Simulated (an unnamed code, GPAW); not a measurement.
# Optical response of a layer of GaSe (model structure)

Aim: how much light one layer of GaSe (model structure) absorbs, and at which energies. The structure is a model built here, which may or may not match a known phase. The cell is first relaxed with the unnamed code.

Main program and level: GPAW 26.7.0; DFT, PBE, plane-wave PAW (GPAW data sets), scalar-relativistic, RPA, optical limit.

Report form: the programs' logs are mostly left out.

## 1. The structure

The cell holds 4 atoms: 2 Se and 2 Ga. Its edges and angles: a = 3.818 Å, b = 3.818 Å, c = 33.478 Å, α = 90.0°, β = 90.0°, γ = 60.0°. All S replaced by Se in a single layer of GaS. Vacuum lies along c. The height across the vacuum is the one that the program set for its solve, not the one typed.

## 2. Relaxation

The structure was built or cut out here, so it is relaxed before any spectrum is computed.

This step: DFT, PBE, plane-wave PAW, default files, scalar-relativistic, relaxation (unnamed code).

input.yaml

```yaml
crystal:
  lattice:
    - [3.8179625987, 0.0, 0.0]
    - [1.9089812993, 3.3064526011, 0.0]
    - [0.0, 0.0, 20.56739631]
  atoms:
    - { symbol: Se, position: [0.0, 0.0, 0.61763827] }
    - { symbol: Se, position: [0.3333333333, 0.3333333333, 0.38236173] }
    - { symbol: Ga, position: [0.6666666667, 0.6666666667, 0.56274955] }
    - { symbol: Ga, position: [0.6666666667, 0.6666666667, 0.43725045] }
  periodic: [true, true, false]
kpoints:
  mp_grid: { grid: [7, 7, 1] }
scf:
  occupations: { method: fermi_dirac, width: 0.05 }
hamiltonian:
  xc: pbe
output:
  forces: true
  stress: true
relax:
  f_tol: 0.02
  max_steps: 50
  cell: {}
```

Run with:

```
$ dft run input.yaml --threads 1 --pin off --max-ram 4096MiB --backend cpu --events-out ev --progress --plain --runs-dir out
```

Wall time 34 s (1 thread of Arm Neoverse V1, shared host); peak memory 0.58 GiB.

With the open boundary the program solves in a cell lengthened to 33.5 Å along the normal; volumes below are of that cell.

Step by step:

| step | energy less that of the first step (eV) | largest force component (eV/Å) | volume (Å³) |
| --- | --- | --- | --- |
| 1 | 0.0000 | 0.8779 | 422.62 |
| 2 | -0.0459 | 0.2574 | 421.81 |
| 3 | -0.0498 | 0.0414 | 424.07 |
| 4 | -0.0499 | 0.0058 | 424.53 |
| 5* | -0.0500 | 0.0058 | 424.53 |

Relaxation steps marked * repeat the geometry before them on a plane-wave basis chosen anew for their cell, so energy and pressure can jump there.

The run keeps the 12 symmetry operations that it works with, so distortions that break them were not tested.

| cell as run | before | after | change |
| --- | --- | --- | --- |
| a (Å) | 3.818 | 3.827 | +0.2 % |
| b (Å) | 3.818 | 3.827 | +0.2 % |

The atoms that moved most (Å, along periodic axes as changes of fractional coordinates times the final cell, across vacuum about the mean position):

| atom | dx | dy | dz | length |
| --- | --- | --- | --- | --- |
| Ga3 | 0.000 | 0.000 | -0.060 | 0.060 |
| Ga4 | 0.000 | 0.000 | 0.060 | 0.060 |
| Se2 | 0.000 | 0.000 | 0.025 | 0.025 |
| Se1 | 0.000 | 0.000 | -0.025 | 0.025 |

The relaxed structure:

```
Se Ga
1.0
     3.82655    0.00000    0.00000
     1.91328    3.31389    0.00000
     0.00000    0.00000   33.47805
Se Ga
2 2
Cartesian
  0.0000 0.0000 12.6782
  1.9133 1.1046 7.8892
  3.8266 2.2093 11.5144
  3.8266 2.2093 9.0530
```

The relaxation ends with a largest force component of 0.0058 eV/Å.

## 3. Ground state

The self-consistent density comes first; it also tells whether there is a gap, which decides the occupations and the need for a Drude term.

This step: DFT, PBE, plane-wave PAW (GPAW data sets), scalar-relativistic, ground state (GPAW 26.7.0).

The cell differs from the one that the last finished run ended in (c 33.478 → 20.567 Å).

gs.py

```python
from ase import Atoms
from ase.dft.bandgap import bandgap
from gpaw import GPAW, PW, FermiDirac

atoms = Atoms(['Se', 'Se', 'Ga', 'Ga'],
              cell=[[3.826552926730, 0.000000000029, 0.000000000000],
                    [1.913276463340, 3.313892043488, 0.000000000000],
                    [0.000000000000, 0.000000000000, 20.567396310000]],
              scaled_positions=[[0.000000000000, 0.000000000000, 0.616420232600],
                                [0.333333333333, 0.333333333333, 0.383579767400],
                                [0.666666666667, 0.666666666667, 0.559839746600],
                                [0.666666666667, 0.666666666667, 0.440160253400]],
              pbc=[True, True, False])
atoms.calc = GPAW(mode=PW(500), xc='PBE', kpts={'size': (7, 7, 1), 'gamma': True},
                  occupations=FermiDirac(0.05), maxiter=150, txt='gs.txt')
print('energy (eV)', atoms.get_potential_energy())
print('Fermi level (eV)', atoms.calc.get_fermi_level())
print('valence electrons', atoms.calc.get_number_of_electrons())
print('gap (eV)', bandgap(atoms.calc, output=None)[0])
print('direct gap (eV)', bandgap(atoms.calc, direct=True, output=None)[0])
atoms.calc.write('gs.gpw')
```

Run with:

```
$ OMP_NUM_THREADS=1 python gs.py
```

This step gave:

| Quantity | Value |
| --- | --- |
| energy | -15.16 eV |
| Fermi energy | -1.232 eV |
| gap on the k-mesh | 1.676 eV |
| direct gap on the mesh | 1.771 eV |
| electrons | 18 |

There is a gap, 1.68 eV on this mesh (points off the mesh can give less), so no carriers' term is needed.

## 4. Bands for the response

At the fixed density, many empty bands are solved on the mesh of the response, since the spectrum sums over them.

This step: DFT, PBE, plane-wave PAW (GPAW data sets), scalar-relativistic, bands at fixed density (GPAW 26.7.0).

nscf.py

```python
from ase.dft.bandgap import bandgap
from gpaw import GPAW, FermiDirac

calc = GPAW('gs.gpw').fixed_density(kpts={'size': (24, 24, 1), 'gamma': True}, nbands=60, convergence={'bands': 54},
                                    occupations=FermiDirac(0.001), txt='nscf.txt')
print('gap (eV)', bandgap(calc, output=None)[0])
print('direct gap (eV)', bandgap(calc, direct=True, output=None)[0])
print('top band over the Fermi level (eV)', min(calc.get_eigenvalues(kpt=k)[53] for k in range(len(calc.get_ibz_k_points()))) - calc.get_fermi_level())
calc.write('full.gpw', mode='all')
```

Run with:

```
$ OMP_NUM_THREADS=1 python nscf.py
```

Numbers from this step:

| Property | Result |
| --- | --- |
| gap on the k-mesh | 1.669 eV |

## 5. Dielectric function, RPA

Local fields let the induced charge screen the field inside the cell, which as a rule lowers ε, most along directions where the density is uneven.

This step: DFT, PBE, plane-wave PAW (GPAW data sets), scalar-relativistic, RPA, optical limit (GPAW 26.7.0).

df.py

```python
from gpaw.response.df import DielectricFunction

df = DielectricFunction('full.gpw', frequencies={'type': 'nonlinear', 'domega0': 0.03, 'omega2': 8},
                        ecut=50,
                        eta=0.05,
                        nbands=54,
                        truncation='2D',
                        txt='df.txt')
for direction in ['x', 'z']:
    df.get_polarizability(xc='RPA', direction=direction, filename=f'df_{direction}.csv')
```

Run with:

```
$ OMP_NUM_THREADS=1 python df.py
```

Numbers from this step:

- static polarisability along x: 4.101 Å

The absorbance of the free sheet, E ∥ x has structure finer than the step of the table below, so its rows give means over 0.5 eV, whole bins alone (the curve runs from 0 to 17.7 eV). Peaks (eV: height): 4.02: 22.9, 5.42: 24.5, 9.68: 9.07.

Sum at mesh points, not converged in k; values under the direct gap are tails of Lorentzian lines. The absorbance of the free sheet, E ∥ x by photon energy; means over each step:

| photon energy (eV) | absorbance of the free sheet, E ∥ x (%) |
| --- | --- |
| 0.5 | 0.00385 |
| 1.0 | 0.0166 |
| 1.5 | 0.0489 |
| 2.0 | 0.234 |
| 2.5 | 2.41 |
| 3.0 | 4.42 |
| 3.5 | 7.41 |
| 4.0 | 16.4 |
| 4.5 | 14.6 |
| 5.0 | 21.8 |
| 5.5 | 23.7 |
| 6.0 | 17.1 |
| 6.5 | 10.8 |
| 7.0 | 9.61 |
| 7.5 | 8.91 |
| 8.0 | 6.40 |
| 8.5 | 7.74 |
| 9.0 | 7.11 |
| 9.5 | 7.75 |
| 10.0 | 7.64 |
| 10.5 | 6.77 |
| 11.0 | 6.43 |
| 11.5 | 5.40 |
| 12.0 | 4.43 |
| 12.5 | 3.70 |
| 13.0 | 3.17 |
| 13.5 | 3.30 |
| 14.0 | 2.77 |
| 14.5 | 2.43 |
| 15.0 | 2.26 |
| 15.5 | 2.28 |
| 16.0 | 2.88 |
| 16.5 | 2.68 |
| 17.0 | 2.53 |

The Im polarisability per area has structure finer than the step of the table below, so its rows give means over 0.5 eV, whole bins alone (the curve runs from 0 to 17.7 eV). Peaks (eV: height): E ∥ x 4.02: 11.9, 4.89: 9.95; E ∥ z 16.23: 1.72.

Sum at mesh points, not converged in k; values under the direct gap are tails of Lorentzian lines. Im polarisability per area against photon energy; means over each step:

| photon energy (eV) | E ∥ x (Å) | E ∥ z (Å) |
| --- | --- | --- |
| 0.5 | 0.0111 | 2.3e-4 |
| 1.0 | 0.0253 | 5.3e-4 |
| 1.5 | 0.0503 | 0.00158 |
| 2.0 | 0.177 | 0.0116 |
| 2.5 | 1.54 | 0.0149 |
| 3.0 | 2.43 | 0.0312 |
| 3.5 | 3.63 | 0.0312 |
| 4.0 | 8.00 | 0.0427 |
| 4.5 | 6.03 | 0.0423 |
| 5.0 | 8.95 | 0.0335 |
| 5.5 | 9.10 | 0.0870 |
| 6.0 | 5.60 | 0.132 |
| 6.5 | 2.96 | 0.134 |
| 7.0 | 2.41 | 0.0920 |
| 7.5 | 2.06 | 0.0692 |
| 8.0 | 1.35 | 0.0691 |
| 8.5 | 1.55 | 0.0974 |
| 9.0 | 1.34 | 0.159 |
| 9.5 | 1.39 | 0.237 |
| 10.0 | 1.30 | 0.267 |
| 10.5 | 1.09 | 0.319 |
| 11.0 | 0.984 | 0.313 |
| 11.5 | 0.783 | 0.376 |
| 12.0 | 0.609 | 0.400 |
| 12.5 | 0.484 | 0.417 |
| 13.0 | 0.397 | 0.476 |
| 13.5 | 0.397 | 0.589 |
| 14.0 | 0.320 | 0.643 |
| 14.5 | 0.270 | 0.786 |
| 15.0 | 0.242 | 1.07 |
| 15.5 | 0.237 | 1.42 |
| 16.0 | 0.291 | 1.65 |
| 16.5 | 0.262 | 1.54 |
| 17.0 | 0.240 | 1.22 |

## 6. Summary of results

```
static polarisability along x : 4.10 Å
```

What this shows: At this level (PBE, RPA) the GaSe sheet has a static in-plane polarisability of 4.10 Å and absorbs 0.9 % of green light at normal incidence. On the mesh the gap is 1.67 eV and the least direct gap 1.77 eV, so on this mesh the band edges lie at different points. Excitons and phonon-assisted transitions are missing; PBE gaps are as a rule too small, which pulls the onset down and the polarisability up. The curves end at 18 eV, about where the summed bands run out. GPAW gives the polarisability directly, with the Coulomb interaction cut off across the sheet. The sum runs over mesh points 0.08 Å⁻¹ apart with no interpolation, so peaks are partly noise of the mesh and static values carry its error.

[Machine, clock and banner lines and Python warnings are left out of the logs.]

[Logs are printed without paths, hosts, clocks, repeated set-up lines and the standing remarks that a program may print on its own settings, such as how far it seeks lower states.]

[Hosts, paths, dates, database ids (printed as entryN), source tags and the programs' standing remarks are cut or masked in the printed files.]
